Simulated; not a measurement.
# KTaO3: what the settings do to the optical spectrum, part 2 of 2

How far do the settings move the optical read-outs of KTaO3?

DFT, PBE, plane-wave PAW, default files, scalar-relativistic, independent-particle optical response without local fields.

So far, electronic dielectric constant ε∞, mean over x, y and z (by symmetry where fewer were run): step 2 (spectrum) 5.46.

### 6. Scissors of 1.6 eV

The gap is opened by hand; the transitions move up and the static response falls.

File input.yaml:

```yaml
crystal:
  lattice:
    - [3.9883, 0.0, 0.0]
    - [0.0, 3.9883, 0.0]
    - [0.0, 0.0, 3.9883]
  atoms:
    - { symbol: Ta, position: [0.0, 0.0, 0.0] }
    - { symbol: K, position: [0.5, 0.5, 0.5] }
    - { symbol: O, position: [0.0, 0.0, 0.5] }
    - { symbol: O, position: [0.0, 0.5, 0.0] }
    - { symbol: O, position: [0.5, 0.0, 0.0] }
kpoints:
  mp_grid: { grid: [6, 6, 6] }
scf:
  occupations: { method: fixed }
hamiltonian:
  xc: pbe
  pseudopotentials: { kind: paw }
output:
  optics:
    e_range: [0, 14]
    de: 0.05
    sigma: 0.1
    scissors: 1.6
    nscf_kmesh: { grid: [6, 6, 6] }
    bands: { spectra_wanted_up_to: 14 }
```

The run is started by

```bash
$ dft run input.yaml --threads 4 --pin off --max-ram 8192MiB --backend cpu --events-out ev --progress --plain --runs-dir out
```

Numbers of over 12 decimals in the logs are rounded to 6 here.

What it wrote:

```text
[...]
Crystal: 5 atoms, lattice volume = 63.440 Å³
Basis set: ecut = 420 eV, 1237 PW (Γ)
Bands: 25, of which v1, the nominal top of the filled ones, is band 20 counted from 1 (19 counted from 0)
[...]
k-points: 20 of 216
[...]
SCF 1 converged in 8 iterations: F = -13178.201155 eV  dr2 = 4.49e-13
[...]
SCF converged after 8 iterations
Free energy (F): -13178.201155 eV
[...]
Fermi energy:    8.789519 eV
[...]
(head of the table of spectra)
# eps_inf(xx yy zz) = 4.601971 4.601971 4.601971
# eps_inf_bands = all
# eps_inf_summed_bands(xx yy zz) = 4.451978 4.451978 4.451978
# eps_inf_completed(xx yy zz) = 4.601971 4.601971 4.601971
# k_sum = mesh_cells
# eps2_relative_error = 0.0022
# eps_inf_relative_error = 0.0039
# f_sum_n_eff(xx yy zz) = 24.453061 24.453061 24.453061 of n_electrons = 40.000000
# f_sum_n_eff_momentum_only(xx yy zz) = 23.102820 23.102820 23.102820
# n_bands = 40
# n_bands_set_by = photon_energy
# valid_up_to_ev = 20.491326
# evaluated_top_ev = 92.950000
# all_electron_strengths = true
# band_completion = completed
# lanczos_steps = 10
# wanted_up_to_ev = 14.000000
# change_inside_cells = 0.0019 (estimated)
```

Run time: 6.5 s. Hardware: 4 threads of Intel Xeon Platinum 8488C (Sapphire Rapids), shared host; peak memory 0.81 GiB; 24 s of CPU time.

This step gave:

| Property | Result |
| --- | --- |
| electronic dielectric constant ε∞, mean over x, y and z (by symmetry where fewer were run) | 4.602 |
| absorption onset, first axis (α over 10⁴ cm⁻¹, or the direct gap if that lies higher) | 4.432 eV |
| main peak of Im epsilon, first axis | 7.703 eV |
| centre of weight of the strongest loss peak in the window | 8.354 eV |
| least direct gap on the mesh | 4.432 eV |
| bands summed | 40 |
| spectra valid up to | 20.49 eV |
| electrons in the f-sum | 24.45 |

The runs together. Table of Im ε by photon energy; read off at these points:

```
photon energy (eV)  base run  scissors of 1.6 eV
              2.50         0                   0
              3.00      1.19                   0
              3.50      4.67                   0
              4.00      4.86                   0
              4.50      5.05               0.532
              5.00      5.47                4.49
              5.50      5.48                4.85
              6.00      6.57                4.99
              6.10      7.10                5.05
              6.50      1.94                5.49
              7.00     0.254                5.45
              7.50     0.792                6.05
              7.70      1.98                7.10
              8.00      2.33                2.97
              8.50      2.60                0.33
              9.00      3.70               0.420
              9.35      5.89                2.17
              9.50      5.50                2.30
             10.00      5.13                2.52
             10.50      3.51                3.30
             11.00      2.59                5.83
             11.50      2.18                5.29
             12.00      2.15                4.12
             12.50      2.05                2.52
             13.00      2.18                2.23
             13.30      2.57                2.03
             13.50      2.21                2.11
             14.00      1.82                2.18
```

ε∞ goes from 5.46 to 4.60, the least direct gap goes from 2.83 to 4.43 eV, the onset goes from 2.83 to 4.43 eV and the main peak goes from 6.10 to 7.70 eV, in 80 % of the base run's time.

### 7. Scissors of 2 eV

Changes to input.yaml since step 6:

```diff
@@ -23,3 +23,3 @@
     sigma: 0.1
-    scissors: 1.6
+    scissors: 2.0
     nscf_kmesh: { grid: [6, 6, 6] }
```

What it wrote:

```text
[...]
Crystal: 5 atoms, lattice volume = 63.440 Å³
Basis set: ecut = 420 eV, 1237 PW (Γ)
Bands: 25, of which v1, the nominal top of the filled ones, is band 20 counted from 1 (19 counted from 0)
[...]
k-points: 20 of 216
[...]
SCF 1 converged in 8 iterations: F = -13178.201155 eV  dr2 = 4.49e-13
[...]
SCF converged after 8 iterations
Free energy (F): -13178.201155 eV
[...]
Fermi energy:    8.789519 eV
[...]
(head of the table of spectra)
# eps_inf(xx yy zz) = 4.445408 4.445408 4.445408
# eps_inf_bands = all
# eps_inf_summed_bands(xx yy zz) = 4.275760 4.275760 4.275760
# eps_inf_completed(xx yy zz) = 4.445408 4.445408 4.445408
# k_sum = mesh_cells
# eps2_relative_error = 0.0022
# eps_inf_relative_error = 0.0041
# f_sum_n_eff(xx yy zz) = 23.845703 23.845703 23.845703 of n_electrons = 40.000000
# f_sum_n_eff_momentum_only(xx yy zz) = 22.601666 22.601666 22.601666
# n_bands = 39
# n_bands_set_by = photon_energy
# valid_up_to_ev = 20.891326
# evaluated_top_ev = 92.900000
# all_electron_strengths = true
# band_completion = completed
# lanczos_steps = 11
# wanted_up_to_ev = 14.000000
# change_inside_cells = 0.0035 (estimated)
```

It took 6.9 s on 4 threads; peak memory 0.81 GiB; 24 s of CPU time.

This step gave:

| Quantity | Value |
| --- | --- |
| electronic dielectric constant ε∞, mean over x, y and z (by symmetry where fewer were run) | 4.445 |
| absorption onset, first axis (α over 10⁴ cm⁻¹, or the direct gap if that lies higher) | 4.832 eV |
| main peak of Im epsilon, first axis | 8.103 eV |
| centre of weight of the strongest loss peak in the window | 8.758 eV |
| least direct gap on the mesh | 4.832 eV |
| bands summed | 39 |
| spectra valid up to | 20.89 eV |
| electrons in the f-sum | 23.85 |

The runs together. The Im ε by photon energy; read off at these points:

```
photon energy (eV)  base run  scissors of 2 eV
              2.50         0                 0
              3.00      1.19                 0
              3.50      4.67                 0
              4.00      4.86                 0
              4.50      5.05                 0
              5.00      5.47              1.19
              5.50      5.48              4.67
              6.00      6.57              4.87
              6.10      7.10              4.88
              6.50      1.94              5.05
              7.00     0.254              5.47
              7.50     0.792              5.48
              8.00      2.33              6.57
              8.10      2.36              7.10
              8.50      2.60              1.94
              9.00      3.70             0.254
              9.35      5.89             0.316
              9.50      5.50             0.792
             10.00      5.13              2.33
             10.50      3.51              2.60
             11.00      2.59              3.70
             11.35      2.25              5.89
             11.50      2.18              5.50
             12.00      2.15              5.13
             12.50      2.05              3.51
             13.00      2.18              2.59
             13.30      2.57              2.29
             13.50      2.21              2.18
             14.00      1.82              2.15
```

ε∞ goes from 5.46 to 4.45, the least direct gap goes from 2.83 to 4.83 eV, the onset goes from 2.83 to 4.83 eV and the main peak goes from 6.10 to 8.10 eV, at about the same cost.

### 8. Cost and result

Times are for 4 threads of Intel Xeon Platinum 8488C (Sapphire Rapids), shared host. Results by setting:

```
no.                 run  absorption onset, first axis (α over 10⁴ cm⁻¹, or the direct gap if that lies higher) (eV)  electronic dielectric constant ε∞, mean over x, y and z (by symmetry where fewer were run)  main peak of Im epsilon, first axis (eV)   time  memory (GiB)
  1            spectrum                                                                                       2.832                                                                                       5.460                                     6.103  8.2 s          0.83
  2  scissors of 0.4 eV                                                                                       3.232                                                                                       5.200                                     6.503  6.7 s          0.83
  3  scissors of 0.8 eV                                                                                       3.632                                                                                       4.974                                     6.903  6.6 s          0.83
  4  scissors of 1.2 eV                                                                                       4.032                                                                                       4.777                                     7.303  7.2 s          0.83
  5  scissors of 1.6 eV                                                                                       4.432                                                                                       4.602                                     7.703  6.5 s          0.81
  6    scissors of 2 eV                                                                                       4.832                                                                                       4.445                                     8.103  6.9 s          0.81
```

### 9. Summary of results

```yaml
electronic_dielectric_constant_eps_infinity_mean_over_x_y_and_z_by_symmetry_where_fewer_were_run_independent_particles: 5.46
absorption_onset_first_axis_alpha_over_1e4_cm_minus1_or_the_direct_gap_if_that_lies_higher: 2.83 eV
main_peak_of_im_epsilon_first_axis: 6.10 eV
centre_of_weight_of_the_strongest_loss_peak_in_the_window_first_axis: 6.73 eV
photocurrent_from_vertical_transitions_in_a_film_500_nm_thick_on_a_perfect_mirror_two_passes_am1p5g_no_front_reflection_all_carriers_collected: 2.77 mA/cm²
```

In words: ε∞ moves most in “scissors of 2 eV” (-19 %), “scissors of 1.6 eV” (-16 %) and “scissors of 1.2 eV” (-13 %). Absorption passes 10⁴ cm⁻¹ from the direct gap on, 2.83 eV, inside the visible range. Across the runs of step 8 the absorption onset, first axis (α over 10⁴ cm⁻¹, or the direct gap if that lies higher) runs from 2.83 eV (spectrum) to 4.83 eV (scissors of 2 eV). Excitons and phonon-assisted transitions are missing, and so are local fields; PBE gaps are as a rule too small, which pulls the onset down and ε∞ up. In the base run ε includes the program's bounded estimate of what the bands above those summed add. Spin-orbit coupling is left out although heavy atoms are present.

[Logs are printed without paths, hosts, clocks, repeated set-up lines and the standing remarks that a program may print on its own settings, such as how far it seeks lower states.]

[Hosts, paths, dates, database ids (printed as entryN), source tags and the programs' standing remarks are cut or masked in the printed files.]
